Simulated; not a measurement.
# SiO2 (P3_221): V_O, q = −1, part 2 of 2

Wanted: the geometry of V_O at charge −1 in SiO2 (P3_221), and the states that it brings. We take a cell of 72 host atoms with 1 O taken out.

Plane-wave PAW DFT, PBEsol; relaxation and single points of a defect supercell at fixed charge in a uniform background.

So far. Step 2 (Geometry, PBEsol): Among the atoms that came to bonding distance: Si10–Si20 2.48 Å (from 3.08).

## Step 3: Single point on the relaxed structure

Level of this step: plane-wave PAW DFT, PBEsol; single point of a charged defect supercell on the structure relaxed with PBEsol.

The relaxed structure is kept and the sampling changed to a 2×2×2 shifted mesh. This run also reports how far each state near the gap is spread, and the spin density at the nuclei.

The sampling is now a 2×2×2 shifted mesh.

Input file qm1_M1.point/input.yaml:

```yaml
crystal:
  checkpoint: "../qm1_M1.relax.run"
  host: checkpoint
total_charge: -1
basis:
  ecutwfc: 420
  xc_grid: 2
hamiltonian:
  xc: pbesol
kpoints:
  mp_grid: { grid: [2, 2, 2], shift: [0.5, 0.5, 0.5] }
magnetization:
  spin_polarized: true
  initial_magnetization: 1
  spin_locking: { lock_magnetization: hard }
scf:
  occupations: { method: fermi_dirac, width: 0.01 }
  max_iter: 80
output:
  forces: true
  eigenvalues: true
  charged_corrections:
    epsilon: [2.49, 2.49, 2.52]
    static_epsilon: [4.62, 4.62, 4.85]
    defect_position: [0.293451, 0.427731, 0.440576]
  eigenstates: { localisation: true }
  populations: true
  efg: {}
checkpoint:
  read: "../qm1_M1.relax.run"
  write: "../qm1_M1.point.run"
  compress: false
  write_wavefunctions: false
  write_every: 100000
```

Run with:

```
dft run input.yaml --threads 8 --pin off --max-ram 22609MiB --backend cpu --events-out ev --progress --plain --runs-dir out
```

Numbers of over 12 decimals in the logs are rounded to 6 here.

Output:

```text
[...]
crystal.checkpoint: the structure is that of <dir>, a `relax` run, at its step 19: its result, under pbesol at a charge of -1 e; 71 atoms read, 0 with a starting moment; crystal.structure_sha256 for this input is
[...]
Crystal: 71 atoms, lattice volume = 922.944 Å³
Basis set: ecut = 420 eV, 18049 PW (Γ), exchange–correlation on 144×144×150 points (8 copies of the dense FFT grid, shifted against one another)
Bands: 261, of which v1, the nominal top of the filled ones, is band 190 counted from 1 (189 counted from 0)
Symmetry: 1 space group operations
[...]
k-points: 4 of 8 (time reversal used)
[...]
Starting moments: Σ|m| = 1 μB on 71 of 71 sites; this step starts from the density that it was given
[...]
SCF iter   7: F=-41347.077991 eV  HF=-41347.077991 eV  |F-HF|=1.96e-9  |Δ(HF+E_count)|=   1.11e-8  Δρ=2.25e-7 (↑2.25e-7 ↓1.80e-7)  dr2=1.52e-9  dr2_m=7.24e-11  M=1.000 μB ∫|m|=1.065 μB  ethr=5.43e-12  ⟨swp⟩=3.0  Hψ=4463  notcnv=0
SCF 1 converged in 7 iterations: F = -41347.077991 eV  dr2 = 1.52e-9
[...]
SCF converged after 7 iterations
Stability checked in part: among states of this total moment the steps that led to this state did not find it unstable. No probe was made; neither looks for a lower state of another moment (fixed_total_moment; see scf.lower_state_search)
Magnetization: 1.0000 μB (190.0000 up, 189.0000 down)
Absolute magnetization: 1.0690 μB (∫|ρ↑−ρ↓|, with the PAW one-centre terms)
[...]
Per-site moments (μB) at R_I (Å): [(0.000203327, 0.660766), (4.20768247201201e-5, 0.665990), (0.000889723, 0.659601), [... 68 left out ...]
Free energy (F): -41347.077991 eV
[...]
Internal energy: -41347.077991 eV  (E = F + TS)
E sigma→0 (E₀):  -41347.077991 eV
Fermi energy:    7.740494 (↑ 7.809390, ↓ 5.795505) eV
[...]
--- Forces (eV/Å), atoms counted from 1 ---
  atom   1  Si    -0.00636722     0.00446368    -0.00439002
  atom   2  Si     0.00149868    -0.00301370     0.00244915
  [... 1 atom left out ...]
  atom   4  O     -0.00233872    -0.00480271     0.00630352
  [... 1 atom left out ...]
  atom   6  O     -0.01491479     0.01572766     0.01077821
  [... 3 atoms left out ...]
  atom  10  Si     0.01202333     0.00904702     0.00966414
  [... 3 atoms left out ...]
  atom  14  O     -0.00047145     0.00518627    -0.01988474
  [... 1 atom left out ...]
  atom  16  O     -0.00150818     0.00132521     0.00230643
  [... 3 atoms left out ...]
  atom  20  Si    -0.01355800    -0.01998871    -0.01738741
  [... 3 atoms left out ...]
  atom  24  O      0.00769242     0.00868313     0.01000089
  [... 1 atom left out ...]
  atom  26  O      0.01339246     0.01151312     0.00593654
  [... 1 atom left out ...]
  atom  28  Si    -0.00074438    -0.00353090     0.00113747
  [... 6 atoms left out ...]
  atom  35  O      0.00969573     0.00126397    -0.00555640
  [... 36 atoms left out ...]
  max |Σ_I F_I| component: 4.37e-6 eV/Å
--- PAW observables at the nuclei: V_zz in 10²¹ V/m², potentials from the cell's mean, atoms counted from 1 ---
  [... 6 lines on atoms farther from the defect left out ...]
  atom   4  O  V_zz =    +8.931327   η = 0.2910   by run symmetry: allowed
            electrostatic potential = -619.259265 V   contact ρ = 2140.895797 e/Å³   contact ρ_s (e/Å³): all electrons -0.021171, valence -0.003011
  [... 2 lines on atoms farther from the defect left out ...]
  atom   6  O  V_zz =    +9.831540   η = 0.0655   by run symmetry: allowed
[...]
atom  10  Si V_zz =    -5.633431   η = 0.4331   by run symmetry: allowed
[...]
atom  14  O  V_zz =    +7.431158   η = 0.4140   by run symmetry: allowed
[...]
atom  16  O  V_zz =    +9.483625   η = 0.1983   by run symmetry: allowed
[...]
atom  20  Si V_zz =    -4.639276   η = 0.4532   by run symmetry: allowed
[...]
atom  24  O  V_zz =    +9.922687   η = 0.1421   by run symmetry: allowed
[...]
atom  26  O  V_zz =    +8.561091   η = 0.3081   by run symmetry: allowed
[...]
atom  28  Si V_zz =    -1.635542   η = 0.6184   by run symmetry: allowed
[...]
atom  35  O  V_zz =    +9.250475   η = 0.1942   by run symmetry: allowed
[...]
F Makov-Payne    = n/a  (the rows are of the electrons' constant alone; dft place-levels tells what screens the charge)
[...]
--- Band table (eV; the first three rows and the last of 8) ---
[...]
[... further k-points left out ...]
--- Löwdin populations: 71 sites ---
  site symbol       q [e]    m [muB]
     0     Si      2.2572     0.0010
     1     Si      2.2414     0.0014
  [... 1 atom left out ...]
     3      O      6.7709     0.0079
  [... 1 atom left out ...]
     5      O      6.7714     0.0010
  [... 3 atoms left out ...]
     9     Si      2.8649     0.2918
  [... 3 atoms left out ...]
    13      O      6.7676     0.0680
  [... 1 atom left out ...]
    15      O      6.7702     0.0026
  [... 3 atoms left out ...]
    19     Si      2.9403     0.4214
  [... 3 atoms left out ...]
    23      O      6.7704     0.0081
  [... 1 atom left out ...]
    25      O      6.7784     0.0683
  [... 1 atom left out ...]
    27     Si      2.2588     0.0030
  [... 6 atoms left out ...]
    34      O      6.7749     0.0007
  [... 36 atoms left out ...]
  spilling = 0.013831 (of n_electrons = 379.000000)
```

Wall time 2.6 min (8 threads of Arm Neoverse V2, shared host); peak memory 7.7 GiB; 12 min of CPU time.

Under PBEsol at a 2×2×2 shifted mesh the largest force component on this structure is 0.02 eV/Å.

States next to the filling edge at the first k-point, on the run's own zero (eigenstates.tsv). The participation number counts the atoms that a state is spread over, of 71; bands count from 0.

| spin | band | energy (eV) | occupation | participation | largest share on | share |
| --- | --- | --- | --- | --- | --- | --- |
| down | 183 | 2.085 | 1.00 | 37.6 | O21 | 0.06 |
| down | 184 | 2.182 | 1.00 | 14.2 | O26 | 0.19 |
| down | 185 | 2.224 | 1.00 | 13.6 | O4 | 0.20 |
| down | 186 | 2.364 | 1.00 | 8.5 | O26 | 0.24 |
| down | 187 | 2.370 | 1.00 | 8.4 | O14 | 0.22 |
| down | 188 | 3.391 | 1.00 | 6.6 | Si10 | 0.24 |
| down | 189 | 8.284 | 0.00 | 6.5 | Si20 | 0.29 |
| down | 190 | 8.661 | 0.00 | 61.6 | Si20 | 0.04 |
| down | 191 | 9.253 | 0.00 | 52.4 | Si20 | 0.04 |
| down | 192 | 9.533 | 0.00 | 39.5 | Si20 | 0.08 |
| down | 193 | 9.627 | 0.00 | 46.6 | Si20 | 0.04 |
| up | 184 | 2.146 | 1.00 | 15.8 | O26 | 0.17 |
| up | 185 | 2.208 | 1.00 | 14.5 | O4 | 0.18 |
| up | 186 | 2.331 | 1.00 | 8.5 | O26 | 0.23 |
| up | 187 | 2.349 | 1.00 | 7.5 | O16 | 0.25 |
| up | 188 | 3.101 | 1.00 | 7.7 | Si20 | 0.21 |
| up | 189 | 7.283 | 1.00 | 5.1 | Si20 | 0.34 |
| up | 190 | 8.568 | 0.00 | 46.5 | Si20 | 0.07 |
| up | 191 | 9.144 | 0.00 | 30.8 | Si20 | 0.11 |
| up | 192 | 9.374 | 0.00 | 38.6 | Si10 | 0.07 |
| up | 193 | 9.546 | 0.00 | 52.3 | O13 | 0.04 |
| up | 194 | 9.672 | 0.00 | 60.3 | O66 | 0.03 |

Under PBEsol at the first k-point of a 2×2×2 shifted mesh, the highest filled state is spin up, spread over 5 of 71 atoms, and the lowest empty one, 1.00 eV above it, is spin down, spread over 7 of 71 atoms.

Löwdin populations of the atoms near the centre, and their excess over far atoms of the same element, which can also hold differences between inequivalent host sites (the log counts sites from 0):

| atom | distance from the centre (Å) | electrons | excess |
| --- | --- | --- | --- |
| Si20 | 1.23 | 2.940 | 0.699 |
| Si10 | 1.45 | 2.865 | 0.623 |
| O24 | 2.09 | 6.770 | -0.008 |
| O16 | 2.40 | 6.770 | -0.008 |
| O4 | 2.50 | 6.771 | -0.007 |
| O6 | 2.72 | 6.771 | -0.007 |
| O26 | 2.79 | 6.778 | 0.000 |
| O14 | 2.82 | 6.768 | -0.010 |

The largest moments in the atoms' spheres: Si20 0.06, O14 0.05, O26 0.05, Si10 0.05, O24 0.01, O4 0.01 μB.

Contact couplings A = (2/3) μ0 ge μB gN μN ρs / (2S h), for each element's most abundant magnetic isotope:

| atom | isotope | distance from the centre (Å) | contact spin density (e/Å³) | A (MHz) |
| --- | --- | --- | --- | --- |
| Si20 | 29Si | 1.23 | 5.05 | -665.2 |
| Si10 | 29Si | 1.45 | 4.71 | -620.0 |
| O26 | 17O | 2.79 | 1.26 | -113.4 |
| O14 | 17O | 2.82 | 0.765 | -68.7 |
| Si54 | 29Si | 4.02 | 0.139 | -18.4 |
| Si3 | 29Si | 4.17 | 0.0947 | -12.5 |
| O39 | 17O | 3.62 | 0.130 | -11.6 |
| O6 | 17O | 2.72 | 0.116 | -10.4 |
| O25 | 17O | 5.33 | 0.0996 | -8.9 |
| O52 | 17O | 3.54 | 0.0881 | -7.9 |

## Step 4: A twin run

A result that moves with a numerical setting isn't converged in it, so settings are changed against the first run's last step.

Input file qm1_M1.try0/input.yaml:

```yaml
crystal:
  lattice:
    - [9.89597334, 0.0, 0.0]
    - [-4.94798667, 8.57016431, 0.0]
    - [0.0, 0.0, 10.88247842]
  atoms:
    - { symbol: Si, position: [0.00281023, 0.23731148, 0.17099757] }
    - { symbol: Si, position: [0.26257045, 0.26280985, -0.00164195] }
[... 1 atom line left out ...]
    - { symbol: O, position: [0.08506495, 0.35506467, 0.28331564] }
[... 1 atom line left out ...]
    - { symbol: O, position: [0.20971131, 0.12297483, 0.40699079] }
[... 2 atom lines left out ...]
    - { symbol: Si, position: [-0.0027969, 0.23127954, 0.66838038] }
    - { symbol: Si, position: [0.24901538, 0.27680384, 0.49511283] }
[... 3 atom lines left out ...]
    - { symbol: O, position: [0.12457399, 0.19092058, 0.61495318] }
[... 1 atom line left out ...]
    - { symbol: O, position: [0.42035099, 0.31845138, 0.55962071] }
[... 3 atom lines left out ...]
    - { symbol: Si, position: [0.26467835, 0.47074423, 0.34351046] }
[... 3 atom lines left out ...]
    - { symbol: O, position: [0.23227727, 0.59966019, 0.41957864] }
[... 1 atom line left out ...]
    - { symbol: O, position: [0.35154532, 0.57480476, 0.21231913] }
[... 1 atom line left out ...]
    - { symbol: Si, position: [0.26789867, 0.74856087, 0.50063654] }
[... 6 atom lines left out ...]
    - { symbol: O, position: [0.36617298, 0.57445047, 0.72399842] }
[... 16 atom lines left out ...]
    - { symbol: O, position: [0.91712819, 0.28793403, 0.56545229] }
[... 18 atom lines left out ...]
    - { symbol: O, position: [0.86559705, 0.572585, 0.72549025] }
  host:
    repeats: [2, 2, 2]
    atoms:
      - { symbol: Si, position: [0.0, 0.47037431, 0.33333333] }
      - { symbol: Si, position: [0.52962569, 0.52962569, 0.0] }
      # ... 7 more atoms of the perfect host
total_charge: -1
basis:
  ecutwfc: 420
  xc_grid: 1
hamiltonian:
  xc: pbesol
kpoints:
  mp_grid: { grid: [1, 1, 1], shift: [0.25, 0.25, 0.25] }
magnetization:
  spin_polarized: true
  initial_magnetization: 1
  spin_locking: { lock_magnetization: hard }
scf:
  occupations: { method: fixed }
  mixing: { algorithm: msr1, beta: 0.1, ndim: 16 }
  max_iter: 80
output:
  forces: true
  eigenvalues: true
  charged_corrections:
    epsilon: [2.49, 2.49, 2.52]
    static_epsilon: [4.62, 4.62, 4.85]
    defect_position: [0.293451, 0.427731, 0.440576]
```

Output:

```text
[...]
Crystal: 71 atoms, lattice volume = 922.944 Å³
Basis set: ecut = 420 eV, 18049 PW (Γ)
Bands: 261, of which v1, the nominal top of the filled ones, is band 190 counted from 1 (189 counted from 0)
Symmetry: 1 space group operations
[...]
k-points: 1
[...]
Starting moments: Σ|m| = 1 μB on 71 of 71 sites
[...]
SCF iter   1: F=—  HF=-41378.277814 eV  |F-HF|=—  |Δ(HF+E_count)|=         —  Δρ=5.66e-2 (↑5.57e-2 ↓5.66e-2)  dr2=1.08e2  dr2_m=1.31e-1  M=1.000 μB ∫|m|=1.037 μB  β_m=0.10  ethr=3.10e-3  ⟨swp⟩=6.0  Hψ=2410  notcnv=0  defer=138
[...]
SCF iter  11: F=-41347.088108 eV  HF=-41347.088108 eV  |F-HF|=1.00e-8  |Δ(HF+E_count)|=   7.25e-7  Δρ=1.46e-6 (↑1.46e-6 ↓1.46e-6)  dr2=6.32e-8  dr2_m=2.94e-10  M=1.000 μB ∫|m|=1.066 μB  ethr=2.64e-11  ⟨swp⟩=18.0  Hψ=3276  notcnv=0
SCF 1 converged in 11 iterations: F = -41347.088108 eV  dr2 = 6.32e-8
[...]
SCF converged after 11 iterations
[...]
Magnetization: 1.0000 μB (190.0000 up, 189.0000 down)
Absolute magnetization: 1.0703 μB (∫|ρ↑−ρ↓|, with the PAW one-centre terms)
[...]
Per-site moments (μB) at R_I (Å): [(0.00019273, 0.660766), (2.227470725125687e-5, 0.665990), (0.000950566, 0.659601), [... 68 left out ...]
Free energy (F): -41347.088108 eV
[...]
Internal energy: -41347.088108 eV  (E = F + TS)
E sigma→0 (E₀):  -41347.088108 eV
Fermi energy:    7.290619 (↑ 7.290619, ↓ 3.400209) eV
[...]
--- Forces (eV/Å), atoms counted from 1 ---
  atom   1  Si    -0.00328777     0.00722625     0.00138007
  atom   2  Si     0.00254803    -0.00139715     0.00377907
  [... 1 atom left out ...]
  atom   4  O     -0.00112750    -0.00640388    -0.00778474
  [... 1 atom left out ...]
  atom   6  O     -0.00440688     0.00781606     0.00281907
  [... 3 atoms left out ...]
  atom  10  Si    -0.00984540     0.00909052    -0.00872885
  [... 3 atoms left out ...]
  atom  14  O      0.00097298     0.00507458    -0.00083915
  [... 1 atom left out ...]
  atom  16  O      0.00077172    -0.00015426     0.00641830
  [... 3 atoms left out ...]
  atom  20  Si     0.01045639    -0.01189850     0.00915430
  [... 3 atoms left out ...]
  atom  24  O      0.00023073     0.01316612     0.00907427
  [... 1 atom left out ...]
  atom  26  O     -0.00144326     0.01036441    -0.00324765
  [... 1 atom left out ...]
  atom  28  Si     0.00185566    -0.00689317    -0.00636376
  [... 6 atoms left out ...]
  atom  35  O      0.00039937    -0.00037252     0.00004247
  [... 36 atoms left out ...]
  max |Σ_I F_I| component: 1.19e-3 eV/Å
[...]
--- Band table (eV) ---
[...]
```

Run time: 28 s. Hardware: 8 threads; peak memory 2.6 GiB; 3 min of CPU time.

The change under test: scf.mixing.algorithm = "msr1", scf.mixing.beta = 0.1, scf.mixing.ndim = 16 and basis.xc_grid = 1 (was 2). Keys that steer the run, such as step limits, occupations and the start, can differ too, as the input shows.

The energy moves by -0.001 eV against the sound run on this structure.

From the caveats of place-levels on the PBEsol run of this state at a 2×2×2 shifted mesh, each cut to its opening words:

- charge −1 (1 μB): its displacements don't fall off away from the defect: farther atoms stand 0.062 Å off the host's places

## Step 5: What came out

```
charge                                                                 : −1
total moment                                                           : 1.00 μB, locked in the input
energy gained in the first finished relaxation of this state as set up : 3.97 eV, from the randomly displaced start
largest displacement from the ideal sites                              : 0.59 Å
atoms nearest to the centre                                            : Si 1.23, Si 1.45, O 2.09, O 2.40, O 2.50, O 2.72 Å
highest filled state at the first k-point                              : spin up, spread over 5 of 71 atoms
lowest empty state at the first k-point                                : 1.00 eV above it, spin down, spread over 7 of 71 atoms
largest contact hyperfine coupling                                     : -665 MHz (29Si, Si20)
```

At charge −1 the cell relaxes by 3.97 eV from its start (a figure that depends in part on that start) in its first finished relaxation; after the last one (PBEsol) atoms stand up to 0.59 Å from the ideal sites; at the first k-point the highest filled state is spread over 5 of 71 atoms and the lowest empty one lies 1.00 eV above it. place-levels (PBEsol) holds charge −1 at 1 μB, and puts (0/−1) at 6.23 eV above the valence top, with a gap of 5.72 eV. The energy fell by 3.971 eV from the randomly displaced start; against the sites as typed, O24 ends farthest off, by 0.59 Å, once the mean shift is taken out. Against a neutral run at the same places, place-levels reads the difference in charge as narrow (1.18 Å where it is widest against the cell, wide from 1.48 Å); the carrier so read can be that of either run. Keep in mind: PBEsol makes the gap too small and tends to spread out bound carriers.

[Logs are printed without paths, hosts, clocks, repeated set-up lines and the standing remarks that a program may print on its own settings, such as how far it seeks lower states.]

[Hosts, paths, dates, database ids (printed as entryN), source tags and the programs' standing remarks are cut or masked in the printed files.]

[A defect's name tells the site on which it was built; relaxed atoms can leave that site.]

[For some hosts the program warned that the k-mesh of the response run may be too coarse for force constants and the static dielectric constant; such warnings are not shown here.]
